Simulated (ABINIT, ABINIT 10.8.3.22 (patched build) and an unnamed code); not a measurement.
## Do two plane-wave codes agree on Li2HN (R3m)?

At matched settings, how closely do two programs agree for Li2HN (R3m)?

Program: ABINIT 10.8.3.22 (patched build) and the unnamed code. Level of theory: PBEsol and many-body steps on it, plane waves. Results are calculated unless marked as measured.

**1. The structure**

It takes space group R3m (No. 160, trigonal). The conventional cell has a = 3.603 Å, b = 3.603 Å, c = 9.097 Å, α = 90.00°, β = 90.00°, γ = 120.00°. Li has 1 H at 1.76 Å and 3 N at 2.09 Å nearest. Li has 4 N at 2.07 to 2.29 Å and 3 H at 2.08 Å nearest. Nearest to H lie 1 N at 1.03 Å and 4 Li at 1.76 to 2.08 Å. Nearest to N lie 1 H at 1.03 Å and 7 Li at 2.07 to 2.29 Å. Farther neighbours and most contacts between anions are not listed.

The cell and positions are those that the Materials Project relaxed with its own functionals (PBE, PBE+U or r2SCAN), kept fixed.

**2. Empty states on the mesh, 4×4×4 mesh, 91 bands**

This step: ABINIT 10.8.3.22 (patched build); DFT, PBEsol, plane waves, norm-conserving pseudopotentials.

The sums over transitions need many empty states on a uniform mesh; this step solves for them.

run.abi

```
acell 3*1.0 Angstrom
rprim 
  1.801550854310 1.040125870694 3.032341226900
  -1.801550854310 1.040125870694 3.032341226900
  0.000000000000 -2.080251741389 3.032341226900
ntypat 3
znucl 3 1 7
natom 4
typat 1 1 2 3
xred 
  0.282210000000 0.282210000000 0.282210000000
  0.747246000000 0.747246000000 0.747246000000
  0.088517000000 0.088517000000 0.088517000000
  0.975026000000 0.975026000000 0.975026000000
pp_dirpath "pseudos"
pseudos "Li.upf, H.upf, N.upf"
ecut 36
ngkpt 4 4 4
nshiftk 1
shiftk 0 0 0
kptopt 1
chksymbreak 0
iscf -2
irdden 1
istwfk *1
nband 91
nbdbuf 8
tolwfr 1e-09
nstep 60
prtvol 0
indata_prefix "in"
outdata_prefix "out"
tmpdata_prefix "tmp"
```

Started as:

```console
$ abinit run.abi > log
```

Numbers of over 12 decimals in the logs are rounded to 6 here.

The program printed:

```text
.Version 10.8.3.22 of ABINIT. v10.8.2 released Aug 2026.

 Symmetries : space group R3 m (#160); Bravais hR (rhombohedral)
[... echo of the input left out ...]
== DATASET  1 ==================================================================
-   mpi_nproc: 1, omp_nthreads: -1 (-1 if OMP is not activated)

--- !DatasetInfo
iteration_state: {dtset: 1, }
dimensions: {natom: 4, nkpt: 13, mband: 91, nsppol: 1, nspinor: 1, nspden: 1, mpw: 2393, }
cutoff_energies: {ecut:  36.0, pawecutdg:  -1.0, }
[...]
3.38784    3.46328    3.47474    3.47474    3.55878    3.55878    3.56822    3.60286
   3.60286    3.61822    3.61822    3.66678    3.68075    3.68075    3.72990    3.72993
   3.73372    3.75151    3.77851
 prteigrs : prtvol=0 or 1, do not print more k-points.

== END DATASET(S) ==============================================================
================================================================================

 -outvars: echo values of variables after computation  --------
            nband          91
             nkpt          13
          spgroup         160
 [... the other variables as echoed above ...]

 Calculation completed.
```

Wall time 52 s (1 MPI rank of Intel Xeon Platinum 8559C (Emerald Rapids), shared host); peak memory 0.1 GiB.

This step gave:

```yaml
gap: 2.408 eV
k_of_the_valence_top: 0, 0, 0
k_of_the_conduction_bottom: 0, 0, 0
least_direct_gap: 2.408 eV
k_points_computed: 13
lowest_point_of_the_top_converged_band_above_the_valence_top: 89.4855 eV
```

On this mesh the gap is 2.408 eV.

The density comes from a self-consistent run that is not shown.

**3. Screening, 4×4×4 mesh, 37 bands, screening to 114.3 eV**

The RPA dielectric matrix is built and inverted for each q.

This step: RPA screening on PBEsol, plane waves, norm-conserving pseudopotentials.

run.abi, as its differences from that of step 2:

```diff
@@ -22,10 +22,11 @@
 chksymbreak 0
-iscf -2
-irdden 1
 istwfk *1
-nband 91
-nbdbuf 8
-tolwfr 1e-09
-nstep 60
-prtvol 0
+occopt 1
+irdwfk 1
+optdriver 3
+nband 37
+ecuteps 4.2
+inclvkb 2
+awtr 1
+symchi 1
 indata_prefix "in"
```

Started as:

```console
$ abinit run.abi > log
```

The program printed:

```text
.Version 10.8.3.22 of ABINIT. v10.8.2 released Aug 2026.

 Symmetries : space group R3 m (#160); Bravais hR (rhombohedral)
[... echo of the input left out ...]
== DATASET  1 ==================================================================
-   mpi_nproc: 1, omp_nthreads: -1 (-1 if OMP is not activated)

--- !DatasetInfo
iteration_state: {dtset: 1, }
dimensions: {natom: 4, nkpt: 13, mband: 37, nsppol: 1, nspinor: 1, nspden: 1, mpw: 2393, }
cutoff_energies: {ecut:  36.0, pawecutdg:  -1.0, }
electrons: {nelect:   1.20000000E+01, charge:   0.00000000E+00, occopt:   1.00000000E+00, tsmear:   1.00000000E-02, }

 SCREENING: Calculation of the susceptibility and dielectric matrices

 Based on a program developped by R.W. Godby, V. Olevano, G. Onida, and L. Reining.
 Incorporated in ABINIT by V. Olevano, G.-M. Rignanese, and M. Torrent.
.Using double precision arithmetic ; gwpc =  8

[... cell and pseudopotentials left out ...]
--------------------------------------------------------------------------------

 ==== K-mesh for the wavefunctions ====
 Number of points in the irreducible wedge :    13
[... list of points left out ...]
 Together with  6 symmetry operations and time-reversal symmetry
 yields    64 points in the full Brillouin Zone.

 ==== Q-mesh for the screening function ====
 Number of points in the irreducible wedge :    13
[... list of points left out ...]
 Together with  6 symmetry operations and time-reversal symmetry
 yields    64 points in the full Brillouin Zone.

 setmesh: FFT mesh size selected  =    25x   25x   25
          total number of points  =        15625

 vcoul_init : cutoff-mode = AUXILIARY_FUNCTION
 q-points for optical limit:   1
     1)      0.000010    0.000020    0.000030

- screening: taking advantage of time-reversal symmetry
- Maximum band index for partially occupied states nbvw = 6
- Remaining bands to be divided among processors   nbcw = 31
- Number of bands treated by each node ~31

 Number of electrons calculated from density =   12.0000; Expected =   12.0000
 average of density, n =  0.052158
 r_s =    1.6603
 omega_plasma =   22.0301 [eV]

 calculating chi0 at frequencies [eV] :
  1    0.000000E+00    0.000000E+00
  2    0.000000E+00    2.203013E+01

--------------------------------------------------------------------------------
  q-point number  1        q = ( 0.000000, 0.000000, 0.000000) [r.l.u.]
--------------------------------------------------------------------------------
[... chi0 elements left out ...]
 For q-point:  0.000010 0.000020 0.000030
  dielectric constant =   3.6342
  dielectric constant without local fields =   4.1518

  Average fulfillment of the sum rule on Im[epsilon] for q-point    1 :     50.84  [%]
[... wings left out ...]
  q-point number  2        q = ( 0.250000, 0.000000, 0.000000) [r.l.u.]
--------------------------------------------------------------------------------
[... chi0 elements left out ...]
  Average fulfillment of the sum rule on Im[epsilon] for q-point    2 :     68.56  [%]

 [... 11 further q-points ...]
```

Wall time 16 s (1 MPI rank); peak memory 0.2 GiB.

Numbers from this step:

| Item | Value |
| --- | --- |
| ε∞ with local fields, on this mesh, along the program's q direction | 3.634 |
| the same without local fields | 4.152 |
| plasma frequency | 22.03 eV |
| plane waves in the screening matrix | 101 |

Local fields lower ε∞ by 12 %. On a Γ-centred mesh this coarse the value itself is usually too large, while a short band sum pulls it down.

**4. ABINIT, norm-conserving, Godby-Needs plasmon pole**

The self-energy is evaluated for the states that the input lists, and the levels follow from it, in one-shot runs by the linearised quasiparticle equation.

This step: G0W0 on PBEsol, plane waves, norm-conserving pseudopotentials.

run.abi, as its differences from that of step 3:

```diff
@@ -25,8 +25,15 @@
 irdwfk 1
-optdriver 3
+optdriver 4
 nband 37
+gwcalctyp 0
+ecutsigx 36
+symsigma 1
+nkptgw 1
+kptgw 
+  0.0000000000 0.0000000000 0.0000000000
+bdgw 
+  5 8
 ecuteps 4.2
-inclvkb 2
-awtr 1
-symchi 1
+irdscr 1
+ppmodel 1
 indata_prefix "in"
```

Started as:

```console
$ abinit run.abi > log
```

The program printed:

```text
.Version 10.8.3.22 of ABINIT. v10.8.2 released Aug 2026.

 Symmetries : space group R3 m (#160); Bravais hR (rhombohedral)
[... echo of the input left out ...]
== DATASET  1 ==================================================================
-   mpi_nproc: 1, omp_nthreads: -1 (-1 if OMP is not activated)

--- !DatasetInfo
iteration_state: {dtset: 1, }
dimensions: {natom: 4, nkpt: 13, mband: 37, nsppol: 1, nspinor: 1, nspden: 1, mpw: 2393, }
cutoff_energies: {ecut:  36.0, pawecutdg:  -1.0, }
electrons: {nelect:   1.20000000E+01, charge:   0.00000000E+00, occopt:   1.00000000E+00, tsmear:   1.00000000E-02, }

 SIGMA: Calculation of the GW corrections

 Based on a program developped by R.W. Godby, V. Olevano, G. Onida, and L. Reining.
 Incorporated in ABINIT by V. Olevano, G.-M. Rignanese, and M. Torrent.
.Using double precision arithmetic ; gwpc =  8

[... cell and pseudopotentials left out ...]
--------------------------------------------------------------------------------

 ==== K-mesh for the wavefunctions ====
 Number of points in the irreducible wedge :    13
[... list of points left out ...]
 Together with  6 symmetry operations and time-reversal symmetry
 yields    64 points in the full Brillouin Zone.

 ==== Q-mesh for screening function ====
 Number of points in the irreducible wedge :    13
[... list of points left out ...]
 Together with  6 symmetry operations and time-reversal symmetry
 yields    64 points in the full Brillouin Zone.

 vcoul_init : cutoff-mode = AUXILIARY_FUNCTION
 q-points for optical limit:   1
     1)      0.000010    0.000020    0.000030
 setmesh: FFT mesh size selected  =    40x   40x   40
          total number of points  =        64000

 Number of electrons calculated from density =   12.0000; Expected =   12.0000
 average of density, n =  0.052158
 r_s =    1.6603
 omega_plasma =   22.0301 [eV]

 === KS Band Gaps ===
  >>>> For spin  1
   Minimum direct gap =   2.4084 [eV], located at k-point      :   0.0000  0.0000  0.0000
   Fundamental gap    =   2.4084 [eV], Top of valence bands at :   0.0000  0.0000  0.0000
                                       Bottom of conduction at :   0.0000  0.0000  0.0000
 SIGMA fundamental parameters:
 PLASMON POLE MODEL  1
 number of plane-waves for SigmaX                 2373
 number of plane-waves for SigmaC and W            101
 number of plane-waves for wavefunctions          2373
 number of bands                                    37
 number of independent spin polarizations            1
 number of spinorial components                      1
 number of k-points in IBZ                          13
 number of q-points in IBZ                          13
 number of symmetry operations                       6
 number of k-points in BZ                           64
 number of q-points in BZ                           64
 number of frequencies for dSigma/dE                 9
 frequency step for dSigma/dE [eV]                0.25
 number of omega for Sigma on real axis              0
 max omega for Sigma on real axis  [eV]           0.00
 zcut for avoiding poles [eV]                     0.10

 EPSILON^-1 parameters (SCR file):
 dimension of the eps^-1 matrix on file            101
 dimension of the eps^-1 matrix used               101
 number of plane-waves for wavefunctions          2373
 number of bands                                    37
 number of q-points in IBZ                          13
 number of frequencies                               2
 number of real frequencies                          1
 number of imag frequencies                          1

 matrix elements of self-energy operator (all in [eV])

 Perturbative Calculation

--- !SelfEnergy_ee
iteration_state: {dtset: 1, }
kpoint     : [   0.000,    0.000,    0.000, ]
spin       : 1
KS_gap     :    2.408
QP_gap     :    3.936
Delta_QP_KS:    1.528
data: !SigmaeeData |
     Band     E0 <VxcDFT>   SigX SigC(E0)      Z dSigC/dE  Sig(E)    E-E0       E
        5   1.344 -15.942 -19.982   3.322   0.772  -0.296 -16.495  -0.554   0.791
        6   1.344 -15.942 -19.982   3.322   0.772  -0.296 -16.495  -0.554   0.791
        7   3.753 -10.253  -5.816  -3.247   0.819  -0.221  -9.279   0.974   4.727
        8   8.129  -9.332  -4.079  -3.695   0.824  -0.213  -8.048   1.284   9.412

== END DATASET(S) ==============================================================
================================================================================

 -outvars: echo values of variables after computation  --------
           etotal      0.0000000000E+00
            nband          37
             nkpt          13
          spgroup         160
 [... the other variables as echoed above ...]

 Calculation completed.
```

The job ended after 2.7 s (1 MPI rank; peak memory 0.2 GiB).

This step gave:

```
G0W0 gap on the points computed              : 3.936 eV
starting gap on the mesh                     : 2.408 eV
k of the valence top                         : 0, 0, 0
k of the conduction bottom                   : 0, 0, 0
Z at the valence top                         : 0.772
Z at the conduction bottom                   : 0.819
least direct G0W0 gap on the computed points : 3.936 eV
```

The gap on the mesh goes from 2.41 eV to 3.94 eV, a correction of +1.53 eV.

**5. Screening, 4×4×4 mesh, 37 bands, screening to 114.3 eV**

This step: RPA screening on PBEsol, plane waves, norm-conserving pseudopotentials.

run.abi, as its differences from that of step 4:

```diff
@@ -25,15 +25,14 @@
 irdwfk 1
-optdriver 4
+optdriver 3
 nband 37
-gwcalctyp 0
-ecutsigx 36
-symsigma 1
-nkptgw 1
-kptgw 
-  0.0000000000 0.0000000000 0.0000000000
-bdgw 
-  5 8
 ecuteps 4.2
-irdscr 1
-ppmodel 1
+inclvkb 2
+awtr 1
+symchi 1
+gwcalctyp 2
+nfreqre 16
+freqremax 40 eV
+nfreqim 8
+spmeth 1
+nomegasf 120
 indata_prefix "in"
```

Started as:

```console
$ abinit run.abi > log
```

The program printed:

```text
.Version 10.8.3.22 of ABINIT. v10.8.2 released Aug 2026.

 Symmetries : space group R3 m (#160); Bravais hR (rhombohedral)
[... echo of the input left out ...]
== DATASET  1 ==================================================================
-   mpi_nproc: 1, omp_nthreads: -1 (-1 if OMP is not activated)

--- !DatasetInfo
iteration_state: {dtset: 1, }
dimensions: {natom: 4, nkpt: 13, mband: 37, nsppol: 1, nspinor: 1, nspden: 1, mpw: 2393, }
cutoff_energies: {ecut:  36.0, pawecutdg:  -1.0, }
electrons: {nelect:   1.20000000E+01, charge:   0.00000000E+00, occopt:   1.00000000E+00, tsmear:   1.00000000E-02, }

 SCREENING: Calculation of the susceptibility and dielectric matrices

 Based on a program developped by R.W. Godby, V. Olevano, G. Onida, and L. Reining.
 Incorporated in ABINIT by V. Olevano, G.-M. Rignanese, and M. Torrent.
.Using double precision arithmetic ; gwpc =  8

[... cell and pseudopotentials left out ...]
--------------------------------------------------------------------------------

 ==== K-mesh for the wavefunctions ====
 Number of points in the irreducible wedge :    13
[... list of points left out ...]
 Together with  6 symmetry operations and time-reversal symmetry
 yields    64 points in the full Brillouin Zone.

 ==== Q-mesh for the screening function ====
 Number of points in the irreducible wedge :    13
[... list of points left out ...]
 Together with  6 symmetry operations and time-reversal symmetry
 yields    64 points in the full Brillouin Zone.

 setmesh: FFT mesh size selected  =    25x   25x   25
          total number of points  =        15625

 vcoul_init : cutoff-mode = AUXILIARY_FUNCTION
 q-points for optical limit:   1
     1)      0.000010    0.000020    0.000030

- screening: taking advantage of time-reversal symmetry
- Maximum band index for partially occupied states nbvw = 6
- Remaining bands to be divided among processors   nbcw = 31
- Number of bands treated by each node ~31

 Number of electrons calculated from density =   12.0000; Expected =   12.0000
 average of density, n =  0.052158
 r_s =    1.6603
 omega_plasma =   22.0301 [eV]

 calculating chi0 at frequencies [eV] :
  1    0.000000E+00    0.000000E+00
  2    2.666667E+00    0.000000E+00
  3    5.333333E+00    0.000000E+00
[...]
23    0.000000E+00    5.610691E+01
 24    0.000000E+00    7.899913E+01

--------------------------------------------------------------------------------
  q-point number  1        q = ( 0.000000, 0.000000, 0.000000) [r.l.u.]
--------------------------------------------------------------------------------
[... chi0 elements left out ...]
  [... further frequencies ...]

 No. of calculated frequencies >  15, stop printing
 For q-point:  0.000010 0.000020 0.000030
  dielectric constant =   3.6499
  dielectric constant without local fields =   4.1714

  Average fulfillment of the sum rule on Im[epsilon] for q-point    1 :     50.84  [%]
[... wings left out ...]
  q-point number  2        q = ( 0.250000, 0.000000, 0.000000) [r.l.u.]
--------------------------------------------------------------------------------
[... chi0 elements left out ...]
  [... further frequencies ...]

 No. of calculated frequencies >  15, stop printing
  Average fulfillment of the sum rule on Im[epsilon] for q-point    2 :     68.57  [%]

 [... 11 further q-points ...]
```

It took 19 s on 1 MPI rank; peak memory 0.22 GiB.

Numbers from this step:

```yaml
eps_infinity_with_local_fields_on_this_mesh_along_the_program_s_q_direction: 3.650
the_same_without_local_fields: 4.171
plasma_frequency: 22.03 eV
plane_waves_in_the_screening_matrix: 101
```

[end of part 1 of 2]

[Paths, hosts, dates, memory and timing lines, banners, echoed tables and standing remarks are left out of the program output.]

[Logs are printed without paths, hosts, clocks, repeated set-up lines and the standing remarks that a program may print on its own settings, such as how far it seeks lower states.]

[Runs of the session that timed out or met a known fault of the program may be left out.]

[Hosts, paths, dates, database ids (printed as entryN), source tags and the programs' standing remarks are cut or masked in the printed files.]

[G0W0 gaps are taken among the corrected bands and points alone; a level outside them can change the order at an edge.]

[Where the unnamed code stands beside ABINIT at settings called matched, ABINIT's density can come from a denser mesh and the files from another edition; pairs whose starting gaps differed by over 0.03 eV were left out, so agreement reads better than it is.]
